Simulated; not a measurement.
# Optical response of a layer of Bi2Se2S (model structure), part 2 of 2

Wanted: the polarisability per area and the absorbance of a Bi2Se2S (model structure) sheet. The cell was made here by substitution or stacking, whether or not such a phase is known.

DFT, PBE, plane-wave PAW, default files, scalar-relativistic, independent-particle optical response without local fields.

So far: Set-up; Relaxation.

### Step 3. Ground state and bands

First the ground state: is it a metal or has it a gap?

This step: DFT, PBE, plane-wave PAW, default files, scalar-relativistic, ground state.

The input, input.yaml:

```yaml
crystal:
  lattice:
    - [4.1443287752, 0.0, 0.0]
    - [2.0721643876, 3.589094001, 0.0]
    - [0.0, 0.0, 37.7402419714]
  atoms:
    - { symbol: Bi, position: [0.6666666667, 0.6666666667, 0.3563072874] }
    - { symbol: Bi, position: [0.3333333333, 0.3333333333, 0.2517539912] }
    - { symbol: Se, position: [0.0, 0.0, 0.3040853255] }
    - { symbol: Se, position: [0.3333333333, 0.3333333333, 0.3982990085] }
    - { symbol: S, position: [0.6666666667, 0.6666666667, 0.2152255121] }
  periodic: [true, true, false]
kpoints:
  mp_grid: { grid: [8, 8, 1] }
  band_path:
    path:
      - [0.0, 0.0, 0.0]
      - [0.0, -0.5, 0.0]
      - [0.33333333, -0.33333333, 0.0]
      - [0.0, 0.0, 0.0]
    npoints: 20
scf:
  occupations: { method: fermi_dirac, width: 0.05 }
  n_extra_bands: 9
hamiltonian:
  xc: pbe
  pseudopotentials: { kind: paw }
output:
  forces: true
  stress: true
  populations: true
  write_bands: true
```

Command:

```
> dft run input.yaml --threads 4 --pin off --max-ram 8192MiB --backend cpu --events-out ev --progress --plain --runs-dir out
```

Numbers of over 12 decimals in the logs are rounded to 6 here.

What it wrote:

```text
[...]
Crystal: 5 atoms, lattice volume = 561.363 Å³
Basis set: ecut = 420 eV, 10795 PW (Γ), exchange–correlation on 60×60×512 points (8 copies of the dense FFT grid, shifted against one another)
Bands: 43, of which v1, the nominal top of the filled ones, is band 34 counted from 1 (33 counted from 0)
Symmetry: 6 space group operations
[...]
k-points: 10 of 64 (time reversal used)
[...]
SCF iter   1: F=—  HF=-36635.155899 eV  |F-HF|=—  |Δ(HF+E_count)|=         —  Δρ=8.61e-4  dr2=5.13e-2  ethr=1.77e-3  ⟨swp⟩=15.9  Hψ=2761  notcnv=0  defer=6
[...]
SCF iter   9: F=-36635.154336 eV  HF=-36635.154336 eV  |F-HF|=5.61e-8  |Δ(HF+E_count)|=   1.31e-7  Δρ=1.45e-6  dr2=2.18e-8  ethr=1.47e-10  ⟨swp⟩=21.2  Hψ=2602  notcnv=0
SCF 1 converged in 9 iterations: F = -36635.154336 eV  dr2 = 2.18e-8
[...]
NSCF: frozen V_eff on 61 k-points
SCF converged after 9 iterations
Free energy (F): -36635.154336 eV
[...]
Internal energy: -36635.154329 eV  (E = F + TS)
E sigma→0 (E₀):  -36635.154333 eV
Entropy (-TS):   -0.000007 eV (-0.001 meV/atom)
Fermi energy:    -5.653415 eV
[...]
--- Forces (eV/Å), atoms counted from 1 ---
  atom   1  Bi    -0.00000000     0.00000000    -0.01075058
  atom   2  Bi     0.00000000    -0.00000000    -0.00750533
  atom   3  Se    -0.00000000     0.00000000     0.01394230
  atom   4  Se     0.00000000    -0.00000000     0.01061964
  atom   5  S     -0.00000000     0.00000000    -0.00630754
  max |Σ_I F_I| component: 1.52e-6 eV/Å
--- 2D stress c σ (N/m, compression-positive) ---
        0.037283      -0.000000       0.000000
        0.000000       0.037283       0.000000
        0.000000       0.000000       0.000000
  P = ½ c Tr σ = 0.0373 N/m
--- Band table (eV; the first three rows and the last of 10) ---
  k-point 0: bands = [... 30 lower, -6.8622, -6.7711, -6.7711, -6.6372, -5.2252, -3.9165, -3.9165, -3.4405, ... 5 higher]
  k-point 1: bands = [... 30 lower, -7.3092, -6.7338, -6.4821, -6.2765, -4.6790, -3.9689, -3.6931, -3.3739, ... 5 higher]
  k-point 2: bands = [... 30 lower, -7.2692, -7.0491, -6.7903, -6.2451, -4.4546, -3.4441, -3.3552, -2.7768, ... 5 higher]
  k-point 9: bands = [... 30 lower, -8.2684, -7.2941, -6.5782, -6.4813, -3.6653, -3.3082, -2.9034, -1.8247, ... 5 higher]
  the weakly bound empty levels are not read free of the cell's end (no_gap_told)
--- Löwdin populations: 5 sites ---
  site symbol       q [e]
     0     Bi     14.3210
     1     Bi     14.2166
     2     Se     16.5222
     3     Se     16.3260
     4      S      6.4221
  spilling = 0.002826 (of n_electrons = 68.000000)
```

It took 20 s on 4 threads of Intel Xeon Platinum 8375C at 2.90GHz (Ice Lake), shared host; peak memory 1.5 GiB; 74 s of CPU time.

This step gave:

* free energy: -36635.1543 eV
* Fermi energy: -5.653 eV
* gap by band count: 0.9867 eV
* electrons: 68
* symmetry operations: 6
* gap on the path: 0.9834 eV
* least direct gap on the path: 1.412 eV

There is a gap, 0.98 eV on the path, so no carriers' term is needed. The cell is left with forces up to 0.01 eV/Å after its relaxation.

Electronic bands along the path, in eV, zero at the Fermi level; v1 is the highest filled band, c1 the lowest empty one:

```tsv
point	v4	v3	v2	v1	c1	c2	c3	c4
Γ	-1.21	-1.12	-1.12	-0.98	0.43	1.74	1.74	2.21
halfway	-1.62	-1.40	-1.14	-0.59	1.20	2.21	2.30	2.88
M	-2.16	-1.47	-1.29	-1.06	1.18	2.45	2.52	3.06
halfway	-2.59	-1.51	-1.12	-0.78	1.86	2.10	2.69	3.59
K	-2.67	-1.75	-0.88	-0.83	1.98	2.55	2.69	4.02
halfway	-2.05	-1.33	-0.79	-0.67	1.65	1.98	2.46	2.81
Γ	-1.21	-1.12	-1.12	-0.98	0.43	1.74	1.74	2.21
```

### Step 4. Spectrum

The spectrum is a sum over vertical transitions between filled and empty bands at the fixed density, so many empty bands are needed.

This step: DFT, PBE, plane-wave PAW, default files, scalar-relativistic, independent-particle optical response without local fields.

input.yaml, the sections that differ from step 3:

```yaml
kpoints:
  mp_grid: { grid: [8, 8, 1] }
scf:
  occupations: { method: fixed }
output:
  optics:
    e_range: [0, 20]
    de: 0.05
    sigma: 0.1
    nscf_kmesh: { grid: [12, 12, 1] }
    bands: { spectra_wanted_up_to: 20 }
# crystal, hamiltonian: as in step 3
```

What it wrote:

```text
[...]
Crystal: 5 atoms, lattice volume = 561.363 Å³
Basis set: ecut = 420 eV, 10795 PW (Γ)
Bands: 41, of which v1, the nominal top of the filled ones, is band 34 counted from 1 (33 counted from 0)
Symmetry: 6 space group operations
[...]
k-points: 10 of 64 (time reversal used)
[...]
SCF iter   1: F=—  HF=-36635.157525 eV  |F-HF|=—  |Δ(HF+E_count)|=         —  Δρ=9.01e-4  dr2=5.29e-2  ethr=1.77e-3  ⟨swp⟩=7.0  Hψ=1654  notcnv=0  defer=45
[...]
SCF iter  14: F=-36635.154373 eV  HF=-36635.154373 eV  |F-HF|=3.57e-10  |Δ(HF+E_count)|=  1.89e-10  Δρ=1.70e-8  dr2=5.71e-12  ethr=1.00e-12  ⟨swp⟩=23.1  Hψ=2585  notcnv=0
SCF 1 converged in 14 iterations: F = -36635.154373 eV  dr2 = 5.71e-12
[...]
output.optics: what the bands over the 192 summed would add to eps1, eps2 and the energy-loss function is held between a lower and an upper bound (5 Lanczos steps). eps1, eps2 and their loss function (loss_summed_bands) are given on every row as the summed bands alone make them. Along an axis, on a row where the two bounds hold the loss function to about 1 % of the greater of itself and 0.5 % of |1/eps|, its cell (loss_completed) is given, with the completed eps1 and eps2 that it is formed of (a cell that is left empty reads nan in the table and null in the record). The two bounds hold it so along every axis on all 401 rows up to 20.000 eV. [rest of the remark cut]
SCF converged after 14 iterations
Free energy (F): -36635.154373 eV
[...]
Internal energy: -36635.154373 eV  (E = F + TS)
E sigma→0 (E₀):  -36635.154373 eV
Fermi energy:    -6.211824 eV
[...]
--- Band table (eV; the first three rows and the last of 10) ---
  k-point 0: bands = [... 30 lower, -6.8622, -6.7710, -6.7710, -6.6371, -5.2251, -3.9165, -3.9165, -3.4404, ... 3 higher]
  k-point 1: bands = [... 30 lower, -7.3091, -6.7337, -6.4820, -6.2764, -4.6790, -3.9688, -3.6930, -3.3738, ... 3 higher]
  k-point 2: bands = [... 30 lower, -7.2692, -7.0490, -6.7902, -6.2450, -4.4545, -3.4440, -3.3551, -2.7767, ... 3 higher]
  k-point 9: bands = [... 30 lower, -8.2684, -7.2940, -6.5781, -6.4813, -3.6652, -3.3082, -2.9033, -1.8246, ... 3 higher]
```

Run time: 2.9 min. Hardware: 4 threads; peak memory 2.9 GiB; 11 min of CPU time.

Read-outs, printed or worked out from the files:

| Item | Value |
| --- | --- |
| static polarisability along x | 13.10 Å |
| onset (0.5 % absorbance, or the direct gap if higher) | 1.431 eV |
| strongest absorbance peak | 2.496 eV |
| peak absorbance | 37.09 % |
| least direct gap on the mesh | 1.412 eV |
| bands summed | 192 |
| spectra valid up to | 29.32 eV |
| program's estimate of the k-sum error in Im epsilon | 0.04 % |
| electrons in the f-sum | 44.82 |

Table of absorbance of the free sheet, E ∥ x or y by photon energy; read off at these points:

```tsv
photon energy (eV)	absorbance of the free sheet, E ∥ x or y (%)
1.00	0
1.50	1.76
2.00	13.9
2.50	37.1
3.00	27.9
3.50	21.8
4.00	21.3
4.50	9.26
5.00	6.44
5.50	6.24
6.00	10.2
6.10	11.1
6.50	9.23
7.00	9.81
7.50	16.4
7.60	18.1
8.00	13.3
8.50	11.2
9.00	10.2
9.50	9.08
10.00	7.85
10.50	8.08
11.00	8.36
11.50	8.76
12.00	7.07
12.50	6.79
13.00	5.40
13.50	4.38
14.00	4.95
14.50	5.30
15.00	4.43
15.50	3.56
16.00	4.25
16.50	4.65
17.00	2.86
17.50	2.51
18.00	2.40
18.50	2.45
19.00	1.91
19.50	1.67
20.00	1.58
```

The Im polarisability per area, E ∥ x or y has structure finer than the step of the table below, so its rows give means over 1 eV, whole bins alone (the curve runs from 0 to 20 eV). Peaks (eV: height): 2.5: 41.2.

The Im polarisability per area, E ∥ x or y by photon energy; means over each step:

photon energy (eV), Im polarisability per area, E ∥ x or y (Å) and a bar:
```
        1        0.1 
        2       16.5 ######################
        3       22.9 ##############################
        4        8.6 ###########
        5        2.3 ###
        6        2.7 ###
        7        2.4 ###
        8        3.4 ####
        9        2.1 ###
       10        1.4 ##
       11        1.3 ##
       12        1.1 #
       13        0.7 #
       14        0.6 #
       15        0.5 #
       16        0.4 
       17        0.3 
       18        0.2 
       19        0.2
```

The Re polarisability per area, E ∥ x or y by photon energy:

```tsv
photon energy (eV)	Re polarisability per area, E ∥ x or y (Å)
0	13.1
1	15.4
2	28.6
3	-11.7
4	-7.12
5	-3.99
6	-1.24
7	-0.650
8	-2.13
9	-1.98
10	-1.44
11	-1.29
12	-1.48
13	-1.27
14	-0.960
15	-0.981
16	-0.783
17	-0.848
18	-0.629
19	-0.577
20	-0.469
```

### Step 5. Static response with local fields

Perturbation theory gives the static response with local fields and the functional's kernel, and it needs no empty bands.

This step: DFT, PBE, plane-wave PAW, default files, scalar-relativistic, static field response by perturbation theory with local fields.

Edit input.yaml of step 4 so:

```diff
@@ -19,8 +19,2 @@
   pseudopotentials: { kind: paw }
-output:
-  optics:
-    e_range: [0, 20]
-    de: 0.05
-    sigma: 0.1
-    nscf_kmesh: { grid: [12, 12, 1] }
-    bands: { spectra_wanted_up_to: 20 }
+dielectric: {}
```

What it wrote:

```text
[...]
Crystal: 5 atoms, lattice volume = 561.363 Å³
Basis set: ecut = 420 eV, 10795 PW (Γ), exchange–correlation on 60×60×512 points (8 copies of the dense FFT grid, shifted against one another)
Bands: 41, of which v1, the nominal top of the filled ones, is band 34 counted from 1 (33 counted from 0)
Symmetry: 6 space group operations
k-points: 21 of 64 (irreducible under 2 space group operations, time reversal used)
[...]
SCF iter   1: F=—  HF=-36635.157514 eV  |F-HF|=—  |Δ(HF+E_count)|=         —  Δρ=8.98e-4  dr2=5.25e-2  ethr=1.77e-3  ⟨swp⟩=7.1  Hψ=3475  notcnv=0  defer=96
[...]
SCF iter  12: F=-36635.154335 eV  HF=-36635.154335 eV  |F-HF|=3.78e-10  |Δ(HF+E_count)|=  8.15e-10  Δρ=6.48e-8  dr2=5.46e-11  ethr=1.00e-12  ⟨swp⟩=24.0  Hψ=4910  notcnv=0
SCF 1 converged in 12 iterations: F = -36635.154335 eV  dr2 = 5.46e-11
[...]
DFPT response loops at Γ: preconditioner auto → none (the input reference at scf.mixing.eps_inf says where Resta's filter doesn't serve); β = 0.50; Broyden in place of MSR1
── the response to a field inside a basis, on 10×10×1 k-points: an SCF that follows is theirs, and a resumed run solves both again ──
Bands: 35, of which v1, the nominal top of the filled ones, is band 34 counted from 1 (33 counted from 0)
k-points: 30
[...]
Eigensolver: Dense (30 Hₖ)
SCF iter   1: F=—  HF=-36635.093613 eV  |F-HF|=—  |Δ(HF+E_count)|=         —  Δρ=1.13e-4  dr2=5.62e-5  ethr=1.00e-1
[...]
SCF iter   6: F=-36635.093633 eV  HF=-36635.093633 eV  |F-HF|=1.25e-7  |Δ(HF+E_count)|=   1.18e-7  Δρ=3.11e-6  dr2=4.73e-8  ethr=1.23e-9
SCF 1 converged in 6 iterations: F = -36635.093633 eV  dr2 = 4.73e-8
[...]
SCF converged after 12 iterations
Free energy (F): -36635.154335 eV
[...]
Internal energy: -36635.154335 eV  (E = F + TS)
E sigma→0 (E₀):  -36635.154335 eV
Fermi energy:    -6.211915 eV
[...]
--- Band table (eV; the first three rows and the last of 21) ---
  k-point 0: bands = [... 30 lower, -6.8623, -6.7711, -6.7711, -6.6372, -5.2252, -3.9165, -3.9165, -3.4405, ... 3 higher]
  k-point 1: bands = [... 30 lower, -7.3092, -6.7338, -6.4821, -6.2765, -4.6791, -3.9689, -3.6931, -3.3739, ... 3 higher]
  k-point 2: bands = [... 30 lower, -7.2693, -7.0491, -6.7903, -6.2451, -4.4546, -3.4441, -3.3552, -2.7768, ... 3 higher]
  k-point 20: bands = [... 30 lower, -7.9627, -7.1241, -6.6005, -6.4631, -3.5859, -3.4492, -3.0942, -2.1340, ... 3 higher]
--- Dielectric response (ions clamped): 3 representative field directions + reference, inside a basis on a mesh of 100 k-points (Σ response iterations 21) ---
  ε∞ (high-frequency dielectric tensor):
        5.097060     0.000000     0.000000
        0.000000     5.097060     0.000000
        0.000000     0.000000     1.228926
  α∞ (the layer's polarisability for a field applied outside it; Å, Gaussian; ε∞ is over the cell's 37.740 Å):
       12.304589     0.000000     0.000000
        0.000000    12.304589     0.000000
        0.000000     0.000000     0.687527
  Born effective charges Z* (e; rows j = field, columns β = displacement):
    site 0:
         6.01180    0.00000    0.00000
         0.00000    6.01180    0.00000
         0.00000    0.00000    0.24103
    site 1:
         6.51914    0.00000    0.00000
         0.00000    6.51914    0.00000
         0.00000    0.00000    0.27553
    site 2:
        -4.29059   -0.00000   -0.00000
        -0.00000   -4.29059   -0.00000
        -0.00000   -0.00000   -0.28863
    site 3:
        -3.82996   -0.00000   -0.00000
        -0.00000   -3.82996   -0.00000
        -0.00000   -0.00000   -0.09764
    site 4:
        -4.41039   -0.00000   -0.00000
        -0.00000   -4.41039   -0.00000
        -0.00000   -0.00000   -0.13030
  Z* charge neutrality: 3.764e-3 e pre-enforcement
  solved inside a basis spanned on kpoints, on 10×10×1 k-points transformed towards the longest dipole: ε∞ is read to err by 2.4e-2, Z* by 4.9e-2 e (field_mesh: kpoints solves on kpoints); Z* is corrected for what the basis lacks
```

It took 2 min on 4 threads; peak memory 3 GiB; 7.2 min of CPU time.

Read-outs, printed or worked out from the files:

```
static polarisability along x : 12.30 Å
```

Polarisability per area with local fields (Å):

```
12.30  0.00  0.00
 0.00 12.30  0.00
 0.00  0.00  0.69
```

Diagonal elements. Born, by row:

```tsv
atom	Z*xx (e)	Z*yy (e)	Z*zz (e)
Bi1	6.012	6.012	0.241
Bi2	6.519	6.519	0.276
Se3	-4.291	-4.291	-0.289
Se4	-3.83	-3.83	-0.098
S5	-4.41	-4.41	-0.13
```

The principal values of the polarisability per area with local fields are 0.69, 12.30 and 12.30 Å.

### Step 6. What came out

| Property | Result |
| --- | --- |
| gap on the path | 0.983 eV |
| least direct gap on the path | 1.41 eV |
| static polarisability along x | 13.1 Å |
| onset (0.5 % absorbance, or the direct gap if higher) | 1.43 eV |
| strongest absorbance peak | 2.50 eV |
| peak absorbance | 37.1 % |
| static polarisability along x (static response with local fields) | 12.3 Å |

In words: At this level (PBE, independent particles) the Bi2Se2S sheet has a static in-plane polarisability of 13.10 Å (12.30 Å with local fields) and absorbs 23.8 % of green light at normal incidence. The gap is indirect (0.98 eV), so absorption without phonons can begin only at the direct gap of 1.41 eV. In the base run the highest peak of the absorbance is 37.1 % of normally incident light, at 2.50 eV (E ∥ x, up to 20 eV). With local fields and the functional's kernel the static response is 12.3 against 13.1 for independent particles (-6 %). In the base spectrum excitons and phonon-assisted transitions are missing, and so are local fields; PBE gaps are as a rule too small, which pulls the onset down and the polarisability up, while the missing spin-orbit coupling works the other way with such heavy atoms. In the base run ε includes the program's bounded estimate of what the bands above those summed add. Spin-orbit coupling is left out although heavy atoms are present. In the base run the cell is 37.7 Å high, and the in-plane polarisability is (ε − 1) times that height over 4π; a run in another cell uses its own height.

[Logs are printed without paths, hosts, clocks, repeated set-up lines and the standing remarks that a program may print on its own settings, such as how far it seeks lower states.]

[Hosts, paths, dates, database ids (printed as entryN), source tags and the programs' standing remarks are cut or masked in the printed files.]
